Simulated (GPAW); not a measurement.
**A GW chain in GPAW: CuI (P6_3mc)**

Aim: the G0W0 gap of CuI (P6_3mc) on LDA, step by step.

Method: LDA and many-body steps on it, plane waves, in GPAW 26.7.0.

**1. Set-up**

It takes space group P6_3mc (No. 186, hexagonal). Conventional cell: a = 4.310 Å, b = 4.310 Å, c = 7.090 Å, α = 90.00°, β = 90.00°, γ = 120.00°. Nearest to Cu lie 4 I at 2.62 to 2.73 Å. Nearest to I lie 4 Cu at 2.62 to 2.73 Å. Farther neighbours and most contacts between anions are not listed.

The cell and positions come from the Crystallography Open Database and are kept as given unless a step says otherwise. This is not the form that CuI usually takes at ambient conditions. Spin-orbit coupling is left out unless a step names it.

**2. Ground state**

This step: GPAW 26.7.0; DFT, LDA, plane waves, PAW.

The ground-state density comes first.

run.py reads:

```python
import json
import numpy as np
from gpaw.mpi import world
from ase import Atoms
from gpaw import GPAW, PW, FermiDirac

atoms = Atoms(['Cu', 'Cu', 'I', 'I'],
    cell=[[4.3100000000, 0.0000000000, 0.0000000000],
      [-2.1550000000, 3.7325694903, 0.0000000000],
      [0.0000000000, 0.0000000000, 7.0900000000]],
    scaled_positions=[[0.3333333333, 0.6666666667, 0.0000000000],
      [0.6666666667, 0.3333333333, 0.5000000000],
      [0.3333333333, 0.6666666667, 0.3850000000],
      [0.6666666667, 0.3333333333, 0.8850000000]],
    pbc=(True, True, True))
calc = GPAW(mode=PW(600),
    xc='LDA',
    kpts={'size': (6, 6, 4), 'gamma': True},
    occupations=FermiDirac(0.001),
    nbands=-8,
    convergence={'density': 1e-6, 'bands': -3},
    maxiter=100,
    txt='gs.txt')
atoms.calc = calc
res = {'energy': atoms.get_potential_energy()}
kpts = calc.get_ibz_k_points()
res['kpts'] = kpts
res['eigenvalues'] = [calc.get_eigenvalues(kpt=k) for k in range(len(kpts))]
res['n_electrons'] = calc.get_number_of_electrons()
calc.write('gs.gpw')

if world.rank == 0:
    with open('result.json', 'w') as f:
        json.dump(res, f, default=lambda x: x.tolist())
```

Launch:

```console
$ mpirun -n 4 gpaw python run.py
```

Numbers of over 12 decimals in the logs are rounded to 6 here.

Log:

```text
__  _  _
 | _ |_)|_||  |
 |__||  | ||/\| - 26.7.0

Input parameters:
  mode=PW(ecut=600.0),
  convergence={'density': 1e-06, 'bands': -3},
  kpts=MonkhorstPack(size=(6, 6, 4), gamma=True),
  maxiter=100,
  nbands=-8,
  occupations=Occupations(name='fermi-dirac', width=0.001, fixmagmom=False),
  xc=XC(name='LDA')
  [... matrices ...]
Diagonalizing LCAO Hamiltonian
Converting LCAO to pw mode

            I

        I   Cu

        Cu

Atoms  # Å, Bohr magnetons
|   | symbol |         x |        y |        z |    initial magnetic moments |
| 0 |     Cu | -0.000000 | 2.488380 | 0.000000 | ( 0.0000,  0.0000,  0.0000) |
| 1 |     Cu |  2.155000 | 1.244190 | 3.545000 | ( 0.0000,  0.0000,  0.0000) |
| 2 |      I | -0.000000 | 2.488380 | 2.729650 | ( 0.0000,  0.0000,  0.0000) |
| 3 |      I |  2.155000 | 1.244190 | 6.274650 | ( 0.0000,  0.0000,  0.0000) |

Unit cell  # Å
| periodic |         x |        y |        z |  lengths |     angles |
|      yes |  4.310000 | 0.000000 | 0.000000 | 4.310000 |  90.000000 |
|      yes | -2.155000 | 3.732569 | 0.000000 | 4.310000 |  90.000000 |
|      yes |  0.000000 | 0.000000 | 7.090000 | 7.090000 | 120.000000 |

Number of symmetries: 6
Symmetry operations  # r_c * U_cc + t_c -> r_c
|   | kind |            matrix            |
| 0 |  σ   |  1, 1, 0,  0,-1, 0,  0, 0, 1 |
| 1 |  E   |  1, 0, 0,  0, 1, 0,  0, 0, 1 |
| 2 |  C3  |  0, 1, 0, -1,-1, 0,  0, 0, 1 |
| 3 |  σ   |  0,-1, 0, -1, 0, 0,  0, 0, 1 |
| 4 |  σ   | -1, 0, 0,  1, 1, 0,  0, 0, 1 |
| 5 |  C3  | -1,-1, 0,  1, 0, 0,  0, 0, 1 |

BZ-sampling:
  Number of BZ points: 144
  Number of IBZ points: 24

  Monkhorst-Pack size: [6, 6, 4]
  Monkhorst-Pack shift: [0.083333, 0.083333, 0.125]

K-points  # in reciprocal-cell coordinates
|     |                                coordinates |     weight |
|   0 | (  0.00000000,   0.00000000,   0.00000000) | 0.00694444 |
|   1 | (  0.00000000,   0.00000000,   0.25000000) | 0.01388889 |
|   2 | (  0.00000000,   0.00000000,   0.50000000) | 0.00694444 |
|   3 | (  0.16666667,   0.00000000,  -0.25000000) | 0.04166667 |
|   4 | (  0.16666667,   0.00000000,   0.00000000) | 0.04166667 |
|   5 | (  0.16666667,   0.00000000,   0.25000000) | 0.04166667 |
|   6 | (  0.16666667,   0.00000000,   0.50000000) | 0.04166667 |
|   7 | (  0.33333333,  -0.16666667,   0.00000000) | 0.04166667 |
|   8 | (  0.33333333,  -0.16666667,   0.25000000) | 0.08333333 |
|   9 | (  0.33333333,  -0.16666667,   0.50000000) | 0.04166667 |
| ... |                                            |            |
|  23 | (  0.50000000,   0.50000000,   0.50000000) | 0.02083333 |

Plane wave coefficients: 3835
Cutoff: 600.0 eV

Spin-components: 1 (collinear spins)
Bands:           26
Projectors:      22
Spin-degeneracy: 2
Datatype:        complex128

  Storage: CPU
  Wave functions: 37_969_152 bytes (9_492_288 per core)
  Projectors: 35_048_448 bytes (8_762_112 per core)
  [... matrices ...]
Parallelization:
  kpt:    4
  domain: 1
  band:   1

Density:
  Valence electrons: 36.0
  Components: 1
  Grid points: [25 25 42]
  Charge: 0.0  # |e|

Potential:
  Grid points: [25 25 42]

species:
  Cu:
    name:    Copper
    Z:       29.0
    valence: 11
    core:    18
    charge:  0.0  # [|e|]
    compensation charges:
      type: gauss
      rc: 0.33  # [Å]
      lmax: 2
    cutoffs:
      filter: 2.06  # [Å]
      core: 2.43  # [Å]
    projectors
    | kind |    occ | energy [eV] | rcut [Å] |
    |   4s |  1.000 |      -4.857 |    1.164 |
    |   4p |  0.000 |      -0.783 |    1.164 |
    |   3d | 10.000 |      -5.324 |    1.058 |
    |    s |        |      22.354 |    1.164 |
    |    p |        |      26.429 |    1.164 |
    |    d |        |      21.887 |    1.058 |

    Using partial waves for Cu as LCAO basis

  I:
    name:    Iodine
    Z:       53.0
    valence: 7
    core:    46
    charge:  0.0  # [|e|]
    compensation charges:
      type: gauss
      rc: 0.37  # [Å]
      lmax: 2
    cutoffs:
      filter: 2.06  # [Å]
      core: 2.90  # [Å]
    projectors
    | kind |    occ | energy [eV] | rcut [Å] |
    |   5s |  2.000 |     -17.626 |    1.164 |
    |   5p |  5.000 |      -7.241 |    1.164 |
    |    s |        |       9.585 |    1.164 |
    |    p |        |      19.970 |    1.164 |
    |    d |        |       0.000 |    1.164 |

    Using partial waves for I as LCAO basis

Reference energy: -476669.164552  # eV

eigensolver:
  PPCG
  Converge bands: -3
  niter=2

density mixing:
  MSR1-Mixer
  Pratt-step length: 0.05
  Maximum mixing coefficient: 0.75
  Old densities: 10
  SVD Regularization: 0.005
  Good broyden scale: 1.0
  Trust region scale: 1.0
  Backstep threshold: 4.0
  History deletion threshold: 6.0
  Fourier metric: weight=20.0, sigma=0.015

occupation numbers:
  Fermi-Dirac:
    width: 0.0010  # eV

poisson solver:
  ecut: 4800.0  # eV

xc functional:
  name: None

Initialization done in: 0.872 s

convergence criteria:
- Maximum integral of absolute [dens]ity change: 1e-06 electrons / valence electron
- Maximum [total energy] change in last 3 cyles: 0.0005 eV / valence electron
- Maximum integral of absolute [eigenst]ate change: 4e-08 eV^2 / valence electron
maximum number of iterations: 100

SCF iterations
|iter     |     time |      energy | eigst |  dens |
|iter:   1|  |  -14.029473 | +0.95 |       |
|iter:   2|  |  -13.830193 | -1.40 | -1.28 |
|iter:   3|  |  -13.572911 | -1.21 | -1.36 |
|iter:   4|  |  -13.559327 | -3.19 | -1.73 |
|iter:   5|  |  -13.549007 | -2.92 | -1.91 |
|iter:   6|  |  -13.548919c| -4.55 | -3.02 |
|iter:   7|  |  -13.548910c| -6.00 | -3.36 |
|iter:   8|  |  -13.548910c| -6.88 | -3.89 |
|iter:   9|  |  -13.548910c| -7.58c| -4.81 |
|iter:  10|  |  -13.548910c| -7.83c| -5.16 |
|iter:  11|  |  -13.548910c| -8.49c| -5.90 |
|iter:  12|  |  -13.548910c| -8.51c| -6.14c|

Converged in 12 steps
SCF loop duration: 7.854 s (0.655 s/step)
Energy contributions relative to reference atoms: (reference = -476669.164552)
  [... matrices ...]
Energy contributions:
  Kinetic:          -5.580740
  Coulomb:           3.050663
  Zero:             -0.050280
  External:          0.000000
  Xc:              -10.968553
  Entropy:          -0.000000
  Spinorbit:         0.000000
  ----------------------------
  Free energy:     -13.548910
  Extrapolated:    -13.548910

dipole moment: (0.000018, 0.000032, -7.772482)  # |e|*Ang

Fermi level: 4.761
Eigenvalues  # (at kpt = [0.000, 0.000, 0.000])
| band index |      eig [eV] | occ [0-2] |
|          0 |       -10.087 |     2.000 |
|        ... |               |           |
|         10 |         2.086 |     2.000 |
|         11 |         2.086 |     2.000 |
|         12 |         2.147 |     2.000 |
|         13 |         3.253 |     2.000 |
|         14 |         3.253 |     2.000 |
|         15 |         3.696 |     2.000 |
|         16 |         3.858 |     2.000 |
|         17 |         3.858 |     2.000 |
|         18 |         4.797 |     0.000 |
|         19 |         5.655 |     0.000 |
|         20 |         8.725 |     0.000 |
|         21 |         8.725 |     0.000 |
|         22 |         8.873 |     0.000 |
|         23 |         9.808 |     0.000 |
|         24 |         9.808 |     0.000 |
|         25 |        11.370 |     0.000 |

Gap: 0.939 eV
Transition (v -> c):
  (s=0, k=0, n=17, [0.00, 0.00, 0.00]) -> (s=0, k=0, n=18, [0.00, 0.00, 0.00])
No difference between direct/indirect transitions
# Writing to gs.gpw (mode='')
  [... matrices ...]
```

The job ended after 10 s (4 MPI ranks of Arm Neoverse V2, shared host; peak memory 0.81 GiB; 40 s of CPU time).

Numbers from this step:

| Quantity | Value |
| --- | --- |
| total energy | -13.55 eV |
| gap | 0.9390 eV |
| k of the valence top | 0, 0, 0 |
| k of the conduction bottom | 0, 0, 0 |
| least direct gap | 0.9390 eV |

The gap is direct, at Γ.

**3. Empty states on the mesh, 3×3×2 mesh, 195 bands**

The sums over transitions need many empty states on a uniform mesh; this step solves for them.

run.py reads:

```python
import json
import numpy as np
from gpaw.mpi import world
from gpaw import GPAW

calc = GPAW('gs.gpw').fixed_density(kpts={'size': (3, 3, 2), 'gamma': True},
    nbands=227,
    convergence={'bands': 195},
    txt='nscf.txt')
calc.write('full.gpw', mode='all')
res = {}
kpts = calc.get_ibz_k_points()
res['kpts'] = kpts
res['eigenvalues'] = [calc.get_eigenvalues(kpt=k) for k in range(len(kpts))]
res['n_electrons'] = calc.get_number_of_electrons()

if world.rank == 0:
    with open('result.json', 'w') as f:
        json.dump(res, f, default=lambda x: x.tolist())
```

Launch:

```console
$ mpirun -n 4 gpaw python run.py
```

Log:

```text
Diagonalizing LCAO Hamiltonian
Converting LCAO to pw mode
convergence criteria:
- Maximum integral of absolute [eigenst]ate change: 4e-08 eV^2 / valence electron
maximum number of iterations: 100

SCF iterations
|iter     |     time |      energy | eigst |  dens |
|iter:   1|  |             | +4.45 |       |
|iter:   2|  |             | +3.18 |       |
|iter:   3|  |             | +2.10 |       |
[...]
|iter:  15|  |             | -7.05 |       |
|iter:  16|  |             | -7.39 |       |
|iter:  17|  |             | -7.67c|       |
SCF steps: 17
  __  _  _
 | _ |_)|_||  |
 |__||  | ||/\| - 26.7.0

Input parameters:
  mode=PW(ecut=600.0),
  convergence={'bands': 195},
  gpts=array([25, 25, 42]),
  kpts=MonkhorstPack(size=(3, 3, 2), gamma=True),
  maxiter=100,
  nbands=227,
  occupations=Occupations(name='fermi-dirac', width=0.001, fixmagmom=False),
  parallel={},
  xc=XC(name='LDA')
# Writing to full.gpw (mode='all')
  [... matrices ...]

timing:  # [seconds]
  Total: 0.065  # ━━━━━━━━━━━━━━━━━━━━━━━━━━━━━━━━━━━━━━━━━━━━━━━━━━━━━━━━━━━
```

It took 48 s on 4 MPI ranks; peak memory 0.88 GiB.

Numbers from this step:

* gap: 0.9390 eV
* k of the valence top: 0, 0, 0
* k of the conduction bottom: 0, 0, 0
* least direct gap: 0.9390 eV
* k points computed: 6
* lowest point of the top converged band, above the valence top: 70.4127 eV

On this mesh the gap is 0.939 eV.

**4. Screening and self-energy, 3×3×2 mesh, 86 bands, screening to 48 eV**

G0W0 replaces the xc potential by the self-energy, built once from these orbitals. Only a window of levels is corrected, while the sums run over the empty bands that the input names.

This step: G0W0 on LDA, plane waves, PAW.

run.py reads:

```python
import json
import numpy as np
from gpaw.mpi import world
from gpaw.response.g0w0 import G0W0

gw = G0W0('full.gpw',
    filename='gw',
    kpts=[0],
    bands=(16, 20),
    ecut=48,
    nbands=86,
    integrate_gamma='WS',
    ppa=True)
gw.calculate()
res = {mode: {k: v for k, v in r.items() if k != 'sigma_eskwn'}
       for mode, r in gw.all_results.items()}

if world.rank == 0:
    with open('result.json', 'w') as f:
        json.dump(res, f, default=lambda x: x.tolist())
```

Launch:

```console
$ mpirun -n 4 gpaw python run.py
```

Log:

```text
Using integrator: PointIntegrator
FrequencyGridDescriptor(from 0.000+0.000j to 0.000+27.211j eV, 2 points)
Nonperiodic BCs:  [False False False]
Using integrator: PointIntegrator
FrequencyGridDescriptor(from 0.000+0.000j to 0.000+27.211j eV, 2 points)
Nonperiodic BCs:  [False False False]
  ___  _ _ _
 |   || | | |
 | | || | | |
 |__ ||_____|
 |___|

BZ k-points: Symmetries present (total): 6

  [... matrices ...]
18 k-points: 3 x 3 x 2 Monkhorst-Pack grid + [0.000000,0.000000,1/4]
6 k-points in the irreducible part of the Brillouin zone
       k-points in crystal coordinates                weights
   0:     0.00000000    0.00000000    0.00000000          1/18
   1:     0.00000000    0.00000000    0.50000000          1/18
   2:     0.33333333    0.00000000    0.00000000          6/18
   3:     0.33333333    0.00000000    0.50000000          6/18
   4:     0.33333333    0.33333333    0.00000000          2/18
   5:     0.33333333    0.33333333    0.50000000          2/18

Distributing spins, k-points and bands (1 x 1 x 4) over 4 processes
Number of blocks: 1

Quasi particle states:
k-points (IBZ indices): [0]
Band range: (16, 20)
  [... matrices ...]
Computational parameters:
Plane wave cut-off: 48 eV
Number of bands: 86
Coulomb cutoff: None
Broadening: 0.1 eV

fxc modes: GW
Kernel: RPA
Using Godby-Needs plasmon-pole approximation:
  Fitting energy: i*E0, E0 = 1.000 Hartree
Summing all q:

Calculating screened Coulomb potential
No Coulomb truncation
FrequencyGridDescriptor(from 0.000+0.000j to 0.000+27.211j eV, 2 points)
Removing empty qpoint cache files...

Calculating chi0 body with:
    Ground state adapter containing:
    Number of spins: 1
    Number of kpoints: 18
    Number of irreducible kpoints: 6
    Number of completely occupied states: 18
    Number of partially occupied states: 18
    Occupied states memory: 7.209778 M / cpu

    Linear response parametrization:
    q_c: [0.0, 0.0, 0.0]
    Number of frequency points: 2
    Planewave cutoff: 48.0
    Number of bands: 86
    Number of planewaves: 99
    Broadening (eta): 1e-06
    comm.size: 4
    kncomm.size: 4
    blockcomm.size: 1

    Memory estimate of potentially large arrays:
        chi0_wGG: 0.299103 M / cpu
Integrating chi0 body.

Symmetries of q_c:
    Direct symmetries (Uq -> q): 6
    Indirect symmetries (TUq -> q): 6
In total 12 allowed symmetries.

  [... matrices ...]
6 groups of equivalent kpoints. 66.666667% reduction.

Integral kind: response function
Integrating chi0 head and wings.

Symmetries of q_c:
    Direct symmetries (Uq -> q): 6
    Indirect symmetries (TUq -> q): 6
In total 12 allowed symmetries.

  [... matrices ...]
6 groups of equivalent kpoints. 66.666667% reduction.

Integral kind: response function wings

Calculating chi0 body with:
    Ground state adapter containing:
    Number of spins: 1
    Number of kpoints: 18
    Number of irreducible kpoints: 6
    Number of completely occupied states: 18
    Number of partially occupied states: 18
    Occupied states memory: 7.209778 M / cpu

[... the further q-points ...]

Results:
f:      Occupation numbers
eps:     KS-eigenvalues [eV]
vxc:     KS vxc [eV]
exx:     Exact exchange [eV]
sigma:   Self-energies [eV]
dsigma:  Self-energy derivatives
Z:       Renormalization factors
qp:      QP-energies [eV]

k-point 0 (0): (0.000, 0.000, 0.000)                GW
band       f     eps     vxc     exx   sigma  dsigma       Z      qp
                                                                   GW
  16   1.000   3.858 -30.112 -35.956   5.052  -0.332   0.751   3.263
  17   1.000   3.858 -30.112 -35.956   5.052  -0.332   0.751   3.263
  18   0.000   4.797 -13.149  -8.337  -3.442  -0.239   0.807   5.903
  19   0.000   5.655 -13.567  -8.827  -3.435  -0.248   0.801   6.700
```

Elapsed: 12 s, on 4 MPI ranks; peak memory 1.2 GiB; 47 s of CPU time.

This step gave:

- G0W0 gap on the points computed: 2.640 eV
- least direct G0W0 gap on the computed points: 2.640 eV
- Z at the valence top: 0.7510
- Z at the conduction bottom: 0.8072
- starting gap on the mesh: 0.9390 eV
- k of the valence top: 0, 0, 0
- k of the conduction bottom: 0, 0, 0

The gap on the mesh goes from 0.94 eV to 2.64 eV, a correction of +1.70 eV.

Limits: finite bands, cutoff and mesh; d shell near the gap, gap tends to lie low; no spin-orbit coupling; coarse k mesh. v1 is the top filled band, c1 the lowest empty one. Levels before and after the correction, in eV, zero at the valence-band top of each column:

|  | conduction bottom | valence top |
| --- | --- | --- |
| Kohn-Sham | 0.94 | 0.00 |
| G0W0 | 2.64 | 0.00 |

|  | level | energy (eV) |
| --- | --- | --- |
| Kohn-Sham | Γ v2-v1 | 0.000 |
| Kohn-Sham | Γ c1 | 0.939 |
| Kohn-Sham | Γ c2 | 1.797 |
| G0W0 | Γ v2-v1 | 0.000 |
| G0W0 | Γ c1 | 2.640 |
| G0W0 | Γ c2 | 3.437 |

**5. Where the time went**

Times are wall times on 4 MPI ranks of Arm Neoverse V2, shared host, good to a factor of about two.

| step | time | share | memory (GiB) |
| --- | --- | --- | --- |
| ground state | 10 s | 15 % | 0.81 |
| empty states on the mesh | 48 s | 68 % | 0.88 |
| screening and self-energy | 12 s | 17 % | 1.2 |

**6. Outcome**

* LDA gap: 0.94 eV, direct
* G0W0 gap on the mesh: 2.64 eV
* GW settings: 3×3×2 mesh, 86 bands, screening to 48 eV, Godby-Needs plasmon pole
* known limits: not at the basis limit; d shell near the gap, gap tends to lie low; no spin-orbit coupling; coarse k mesh

G0W0 moves the gap on the mesh from 0.94 eV to 2.64 eV (+1.70 eV), with Z of 0.75 and 0.81 at the edges. Only 1 of the mesh's irreducible points was corrected, so a valley elsewhere could overtake. The dearest step here is «empty states on the mesh». Bands and cutoff are finite, so the gap is not at the basis limit. The miss can reach some tenths of an eV and take either sign; the mesh is an error of its own. These stock PAW sets were not made for GW; the filled d or f shell of I lies in the frozen core, which bears on start and correction. In the G0W0 run levels were corrected at 1 k point alone, so a gap called «on the mesh» is the least over those, and an edge elsewhere would be missed. The 3×3×2 mesh is coarse for this cell, which bears on the long-range parts of exchange and screening. A d shell, filled or nearly so, lies near the gap. One-shot GW converges very slowly in bands there, not always from below, and on a semilocal start the gap tends to come out low; starts rich in exact exchange can overshoot instead. The many-body steps are scalar-relativistic: spin-orbit coupling is not in them.

[Paths, hosts, dates, memory and timing lines, banners, echoed tables and standing remarks are left out of the program output.]

[Logs are printed without paths, hosts, clocks, repeated set-up lines and the standing remarks that a program may print on its own settings, such as how far it seeks lower states.]

[Runs of the session that timed out or met a known fault of the program may be left out.]

[Hosts, paths, dates, database ids (printed as entryN), source tags and the programs' standing remarks are cut or masked in the printed files.]
